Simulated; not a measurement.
# BaAs2Ru2 (I4/mmm): a Bloch–Grüneisen fit of the computed resistivity

Wanted: a compact model of ρ(T) for BaAs2Ru2 (I4/mmm) and a check of it.

The resistivities were computed with an electronic-structure code (DFT PBEsol, scalar-relativistic, plane waves, PAW) from the linearised Boltzmann equation with harmonic phonons, on q 4×4×4, k 12×12×12, scattering 20×20×20; the fit below is done by hand on them.

**Measured values to reproduce.**

For BaRu2As2 (sintered polycrystalline pellet, small impurity content), “Magnetic, Thermal, and Transport Properties of Layered Arsenides BaRu2As2 and SrRu2As2” (2009, arxiv:0901.4582) gives, by 4-probe DC resistivity: resistivity at 310 K (polycrystalline average at 310 K) 170 μΩ cm.

### Step 1. The data

The structure is tetragonal, space group I4/mmm (No. 139). Conventional cell: a = 4.144 Å, b = 4.144 Å, c = 12.048 Å, α = 90.00°, β = 90.00°, γ = 90.00°. Around Ba on site a lie 8 As at 3.43 Å and 8 Ru at 3.66 Å. As on site e is surrounded by 4 Ru at 2.41 Å and 4 Ba at 3.43 Å. Around Ru on site d lie 4 As at 2.41 Å and 4 Ru at 2.93 Å and 4 Ba at 3.66 Å.

This is the relaxed cell of the run, from steps not shown here.

The mean resistivity of the three axes from 50 to 800 K, with one row held back; the colder rows stay outside the fit and test it at the end:

| T (K) | ρ (μΩ cm) |
| --- | --- |
| 50 | 1.814 |
| 80 | 4.529 |
| 100 | 6.522 |
| 150 | 11.61 |
| 200 | 16.60 |
| 273 | ? |
| 300 | 26.33 |
| 400 | 35.96 |
| 500 | 45.62 |
| 600 | 55.37 |
| 800 | 75.08 |

### Step 2. Model and fit

Bloch and Grüneisen's form is ρ(T) = A (T/Θ)⁵ J₅(Θ/T), with J₅(z) the integral of x⁵/((eˣ − 1)(1 − e⁻ˣ)) from 0 to z. It goes as T⁵ far below Θ and as A T/(4Θ) far above. For a trial Θ the best A is the geometric mean of ρ/[(T/Θ)⁵ J₅] over the rows, and the scatter of that ratio measures the fit:

| Θ (K) | A (μΩ cm) | scatter (%) |
| --- | --- | --- |
| 136 | 43.72 | 17.5 |
| 180 | 60.93 | 10.1 |
| 204 | 71.35 | 5.9 |
| 226 | 81.65 | 3.5 |
| 248 | 92.74 | 6.0 |
| 282 | 111.6 | 13.1 |
| 340 | 149.5 | 26.8 |

The scatter is least at Θ = 226 K, with A = 81.65 μΩ cm (3.5 % r.m.s.).

| T (K) | computed | fit |
| --- | --- | --- |
| 50 | 1.814 | 1.734 |
| 80 | 4.529 | 4.784 |
| 100 | 6.522 | 6.890 |
| 150 | 11.61 | 11.97 |
| 200 | 16.60 | 16.84 |
| 300 | 26.33 | 26.26 |
| 400 | 35.96 | 35.49 |
| 500 | 45.62 | 44.65 |
| 600 | 55.37 | 53.76 |
| 800 | 75.08 | 71.93 |

### Step 3. Prediction and check

At T = 273 K, Θ/T = 0.828, J₅ = 0.1131 and (T/Θ)⁵ = 2.572, so the fit gives 23.74 μΩ cm. The computed value is 23.73 μΩ cm: the fit is off by +0.06 %. Outside its range, at 20 K, it gives 0.0535 against 0.113 μΩ cm computed, 0.48 times that; at that temperature the run's own test moves by 3 % between meshes in the component that moves most. Among the rows used, the largest miss is +5.6 %, at 100 K.

### Step 4. What the two numbers mean

Θ = 226 K is 1.41 times ħω_log/k_B (160 K) and 0.55 of the highest phonon frequency (414 K). The high-temperature slope of the fit, A/(4Θ), is 0.0903 μΩ cm/K. The same slope from the run's transport coupling and plasma energy, 2π k_B λ_tr/(ħ ε₀ ω_p²) with λ_tr = 0.234, 0.234, 0.178 (xx, yy, zz) and ħω_p = 3.19, 3.19, 2.64 (xx, yy, zz) eV, is 0.0960 μΩ cm/K in the mean of the axes, +6.3 % from it. For comparison, the computed rows rise by 0.0986 μΩ cm/K between the two hottest.

### Step 5. Summary of results

| Quantity | Value |
| --- | --- |
| Θ | 226 K |
| A | 81.65 μΩ cm |
| scatter of the fit | 3.5 % |
| held-back row at 273 K, fit against computed | 23.74 against 23.73 μΩ cm |

In words: Two numbers, Θ = 226 K and A = 81.6 μΩ cm, hold the computed ρ(T) from 50 to 800 K within 3.55 % r.m.s. and predict the held-back row within 0.06 %. At 20 K, outside the rows fitted, it gives 0.48 times the computed value. The misses are not random: the largest is +5.6 %, at 100 K. By the run's own test the resistivity at 300 K moves by 2 % between its two finest scattering meshes, in the component that moves most. The mean hides an anisotropy: at 300 K the components are 25.0, 25.0, 29.0 (xx, yy, zz) μΩ cm. The relaxed volume lies -4.3 % from the database entry, whose temperature is not recorded here; volume shifts the phonons and ρ. The fit describes the calculation: impurities, thermal expansion, changes of phase and anharmonicity are in neither.

Computed beside measured:

```
                                                                                                              quantity  measured  q 4×4×4, fine 20×20×20
resistivity at 310 K (computed: phonon part alone; the measured value holds the sample's residual resistivity) (μΩ cm)       170         27.28 (-84.0 %)
```

Measured values from arxiv:0901.4582 (2009).

Verdict: The resistivity at 310 K is off by -84.0 %: a clear miss.

The run (DFPT phonons and electron-phonon coupling, PBEsol, BaAs2Ru2, 5 atoms, k-mesh 12×12×12, cutoff 420 eV, q-mesh 4×4×4, dense mesh 20×20×20) took 4.8 min on 1 × NVIDIA GB200 with 16 threads of Arm Neoverse V2, shared host.

[Logs are printed without paths, hosts, clocks, repeated set-up lines and the standing remarks that a program may print on its own settings, such as how far it seeks lower states.]

[Hosts, paths, dates, database ids (printed as entryN), source tags and the programs' standing remarks are cut or masked in the printed files.]
